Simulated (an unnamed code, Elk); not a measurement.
# Second-order optical response of GeSe (model structure)

Aim: the second-order susceptibility of GeSe (model structure), which has no centre of inversion. The structure is a model built here, which may or may not match a known phase. The cell is first relaxed with the unnamed code.

Method: DFT, PBE, all-electron APW+lo, Dirac cores, scalar-relativistic bands, independent-particle optical response without local fields, in Elk 11.2.3 (patched build).

Most raw output is cut from this account.

## 1. Starting point

The cell holds 4 atoms: 2 Se and 2 Ge. Cell: a = 4.557 Å, b = 3.865 Å, c = 29.484 Å, α = 90.0°, β = 90.0°, γ = 90.0°. All S replaced by Se in a single layer of GeS. Vacuum lies along c. The height across the vacuum is the one that the program set for its solve, not the one typed.

## 2. Relaxation

Spectra hang on bond lengths, so the cell is first brought to its minimum.

This step: DFT, PBE, plane-wave PAW, default files, scalar-relativistic, relaxation (unnamed code).

Input file input.yaml:

```yaml
crystal:
  lattice:
    - [4.55694, 0.0, 0.0]
    - [0.0, 3.86476, 0.0]
    - [0.0, 0.0, 18.6810398]
  atoms:
    - { symbol: Se, position: [0.13, 0.0, 0.44082604] }
    - { symbol: Se, position: [0.63, 0.5, 0.55917396] }
    - { symbol: Ge, position: [0.0, 0.0, 0.57606381] }
    - { symbol: Ge, position: [0.5, 0.5, 0.42393619] }
  periodic: [true, true, false]
kpoints:
  mp_grid: { grid: [5, 6, 1] }
scf:
  occupations: { method: fermi_dirac, width: 0.05 }
hamiltonian:
  xc: pbe
output:
  forces: true
  stress: true
relax:
  f_tol: 0.02
  max_steps: 50
  cell: {}
```

On the command line:

```sh
> dft run input.yaml --threads 2 --pin off --max-ram 5120MiB --backend cpu --events-out ev --progress --plain --runs-dir out
```

Wall time 59 s (2 threads of Arm Neoverse V2, shared host); peak memory 0.68 GiB.

With the open boundary the program solves in a cell lengthened to 29.5 Å along the normal; volumes below are of that cell.

Step by step:

| step | energy less that of the first step (eV) | largest force component (eV/Å) | volume (Å³) |
| --- | --- | --- | --- |
| 1 | 0.0000 | 0.2813 | 519.25 |
| 2 | -0.0445 | 0.0775 | 521.27 |
| 3 | -0.0526 | 0.0744 | 522.66 |
| 4 | -0.0612 | 0.0914 | 506.28 |
| 5 | -0.0658 | 0.0298 | 509.90 |
| 6 | -0.0688 | 0.0200 | 505.01 |
| 7 | -0.0703 | 0.0010 | 505.72 |
| 8 | -0.0704 | 0.0025 | 503.97 |
| 9* | -0.0701 | 0.0024 | 503.97 |

Relaxation steps marked * repeat the geometry before them on a plane-wave basis chosen anew for their cell, so energy and pressure can jump there.

The run keeps the 4 symmetry operations that it works with, so distortions that break them were not tested.

| cell as run | before | after | change |
| --- | --- | --- | --- |
| a (Å) | 4.557 | 4.303 | -5.6 % |
| b (Å) | 3.865 | 3.972 | +2.8 % |

The atoms that moved most (Å, along periodic axes as changes of fractional coordinates times the final cell, across vacuum about the mean position):

| atom | dx | dy | dz | length |
| --- | --- | --- | --- | --- |
| Ge4 | 0.083 | 0.000 | 0.204 | 0.220 |
| Ge3 | 0.083 | 0.000 | -0.204 | 0.220 |
| Se1 | -0.083 | 0.000 | -0.189 | 0.206 |
| Se2 | -0.083 | 0.000 | 0.189 | 0.206 |

Final coordinates:

```cif
data_structure
_symmetry_space_group_name_H-M 'P 1'
_symmetry_Int_Tables_number 1
_cell_length_a 4.3031
_cell_length_b 3.9723
_cell_length_c 29.4838
_cell_angle_alpha 90.000
_cell_angle_beta 90.000
_cell_angle_gamma 90.000
_cell_volume 503.97
loop_
_atom_site_label
_atom_site_type_symbol
_atom_site_fract_x
_atom_site_fract_y
_atom_site_fract_z
_atom_site_occupancy
Se1 Se 0.11075 0.00000 0.27290 1
Se2 Se 0.61075 0.50000 0.36071 1
Ge3 Ge 0.01925 0.00000 0.35807 1
Ge4 Ge 0.51925 0.50000 0.27554 1
```

The relaxation ends with a largest force component of 0.0024 eV/Å.

## 3. Ground state

First the ground state: is it a metal or has it a gap?

This step: DFT, PBE, all-electron APW+lo, Dirac cores, scalar-relativistic bands, ground state (Elk 11.2.3 (patched build)).

The cell differs from the one that the last finished run ended in (c 29.484 → 18.681 Å).

Input file elk.in:

```
tasks
  0
  120

xctype
  20

nempty
  11

lorbcnd
  .true.

rgkmax
  7.0

swidth
  0.0018375

maxscl
  100

epsengy
  1e-05

sppath
  './'

avec
  8.1316881752 0.0000000000 0.0000000000
  0.0000000000 7.5065473672 0.0000000000
  0.0000000000 0.0000000000 35.3020489452

atoms
  2
  'Se.in'
  2
  0.1107494455 1.0000000000 0.4307047193   0.000 0.000 0.000
  0.6107494455 0.5000000000 0.5692952807   0.000 0.000 0.000
  'Ge.in'
  2
  0.0192505545 0.0000000000 0.5651276338   0.000 0.000 0.000
  0.5192505545 0.5000000000 0.4348723662   0.000 0.000 0.000

ngridk
  8 8 1

vkloff
  0.5000 0.5000 0.0000
```

On the command line:

```sh
> OMP_NUM_THREADS=2 elk
```

This step gave:

| Quantity | Value |
| --- | --- |
| total energy | -9059 Ha |
| Fermi energy | -1.206 eV |
| DOS at the Fermi level | 1.99e-6 states/eV/cell |
| gap on the k-mesh | 1.494 eV |
| direct gap on the mesh | 1.494 eV |

There is a gap, 1.49 eV on this mesh (points off the mesh can give less).

## 4. Independent particles

With the density converged, the vertical transitions are summed over the zone.

This step: DFT, PBE, all-electron APW+lo, Dirac cores, scalar-relativistic bands, independent-particle optical response without local fields (Elk 11.2.3 (patched build)).

Edit elk.in of step 3 so:

```diff
@@ -1,4 +1,7 @@
 tasks
-  0
-  120
+  121
+
+optcomp
+  1 1
+  3 3
 
@@ -17,9 +20,7 @@
 swidth
-  0.0018375
+  0.0073499
 
-maxscl
-  100
-
-epsengy
-  1e-05
+wplot
+  400 100 0
+  0.0 1.10248
```

On the command line:

```sh
> OMP_NUM_THREADS=2 elk
```

Numbers from this step:

| Property | Result |
| --- | --- |
| static polarisability along x | 8.624 Å |

Sum at mesh points, not converged in k; values under the direct gap are tails of Lorentzian lines. Absorbance of the free sheet, E ∥ x against photon energy; read off at these points:

| photon energy (eV) | absorbance of the free sheet, E ∥ x (%) |
| --- | --- |
| 0.00 | 0 |
| 0.50 | 0.111 |
| 1.00 | 0.753 |
| 1.50 | 5.59 |
| 2.00 | 9.33 |
| 2.33 | 17.4 |
| 2.50 | 17.1 |
| 3.00 | 14.9 |
| 3.50 | 18.2 |
| 4.00 | 10.5 |
| 4.50 | 10.6 |
| 5.00 | 9.15 |
| 5.50 | 7.91 |
| 6.00 | 6.10 |
| 6.50 | 6.05 |
| 7.00 | 6.17 |
| 7.50 | 5.20 |
| 8.00 | 7.82 |
| 8.32 | 9.76 |
| 8.50 | 8.93 |
| 9.00 | 7.50 |
| 9.50 | 5.82 |
| 10.00 | 5.71 |
| 10.50 | 4.65 |
| 11.00 | 5.14 |
| 11.50 | 3.84 |
| 12.00 | 3.73 |
| 12.50 | 3.09 |
| 13.00 | 2.84 |
| 13.50 | 2.32 |
| 14.00 | 2.52 |
| 14.50 | 2.57 |
| 15.00 | 2.42 |

## 5. Second-harmonic generation

The second-order response, which needs sums over three bands.

This step: DFT, PBE, all-electron APW+lo, Dirac cores, scalar-relativistic bands, independent-particle second-harmonic generation (Elk 11.2.3 (patched build)).

Edit elk.in of step 4 so:

```diff
@@ -1,7 +1,9 @@
 tasks
-  121
+  125
 
 optcomp
-  1 1
-  3 3
+  1 1 1
+  1 2 2
+  1 3 3
+  2 1 2
 
@@ -20,7 +22,7 @@
 swidth
-  0.0073499
+  0.0036749
 
 wplot
-  400 100 0
-  0.0 1.10248
+  240 100 0
+  0.0 0.2205
```

On the command line:

```sh
> OMP_NUM_THREADS=2 elk
```

Read-outs, printed or worked out from the files:

```
largest chi(2) component at low energy : 1731 nm pm/V
largest chi(2) at a resonance          : 8575 nm pm/V
```

Sum at mesh points, not converged in k. The |χ(2)(−2ω;ω,ω)| by pump photon energy; values in nm pm/V:

| pump photon energy (eV) | xxx | xyy | xzz | yxy |
| --- | --- | --- | --- | --- |
| 0.25 | 78.1 | 1863 | 49.1 | 1981 |
| 0.50 | 211 | 2847 | 54.5 | 3298 |
| 0.75 | 985 | 6418 | 76.5 | 8575 |
| 1.00 | 1055 | 2033 | 130 | 5160 |
| 1.25 | 1308 | 723 | 120 | 5137 |
| 1.50 | 808 | 937 | 91.1 | 2999 |
| 1.75 | 1415 | 1081 | 131 | 2628 |
| 2.00 | 465 | 423 | 51.6 | 173 |
| 2.25 | 609 | 677 | 73.4 | 538 |
| 2.50 | 230 | 628 | 54.6 | 125 |
| 2.75 | 181 | 287 | 34.1 | 99.2 |
| 3.00 | 118 | 201 | 30.0 | 123 |
| 3.25 | 77.1 | 152 | 53.0 | 243 |
| 3.50 | 119 | 120 | 36.1 | 271 |
| 3.75 | 86.4 | 105 | 65.2 | 164 |
| 4.00 | 59.8 | 106 | 31.1 | 52.7 |
| 4.25 | 43.8 | 178 | 60.9 | 82.8 |
| 4.50 | 28.0 | 180 | 12.8 | 107 |
| 4.75 | 12.8 | 78.8 | 35.3 | 65.1 |
| 5.00 | 10.5 | 45.8 | 75.5 | 19.5 |
| 5.25 | 62.8 | 73.0 | 61.6 | 38.8 |
| 5.50 | 72.9 | 56.9 | 50.0 | 58.6 |
| 5.75 | 20.9 | 82.8 | 5.26 | 44.9 |

## 6. Results

- static polarisability along x: 8.62 Å
- largest chi(2) component at low energy (second-harmonic generation, yxy): 1731 nm pm/V

In words: The largest component at low energy is 1731 nm pm/V; the highest resonance of the components run reaches 8575 nm pm/V on the program's fine grid, a height that hangs on mesh and broadening. Excitons and phonon-assisted transitions are missing, and so are local fields; PBE gaps are as a rule too small, which pulls the onset down and the polarisability up. The curves end at 15 eV, about where the summed bands run out. In the base run the cell is 18.7 Å high, and the in-plane polarisability is (ε − 1) times that height over 4π; a run in another cell uses its own height. In the base run the sum runs over mesh points 0.20 Å⁻¹ apart with no interpolation, so peaks are partly noise of the mesh and static values carry its error. The mesh is shifted off Γ, so gaps read from it can miss the band edges. These are independent-particle sums without local fields or excitons, and a gap that is too small makes χ(2) too large. The scripts print values over the cell's volume; the tables give them times the cell height, 1.87 nm. Besides steps told in other documents, this task had 4 steps that ran out of time; those not told in a step above aren't shown.

[Machine, clock and banner lines and Python warnings are left out of the logs.]

[Logs are printed without paths, hosts, clocks, repeated set-up lines and the standing remarks that a program may print on its own settings, such as how far it seeks lower states.]

[Hosts, paths, dates, database ids (printed as entryN), source tags and the programs' standing remarks are cut or masked in the printed files.]
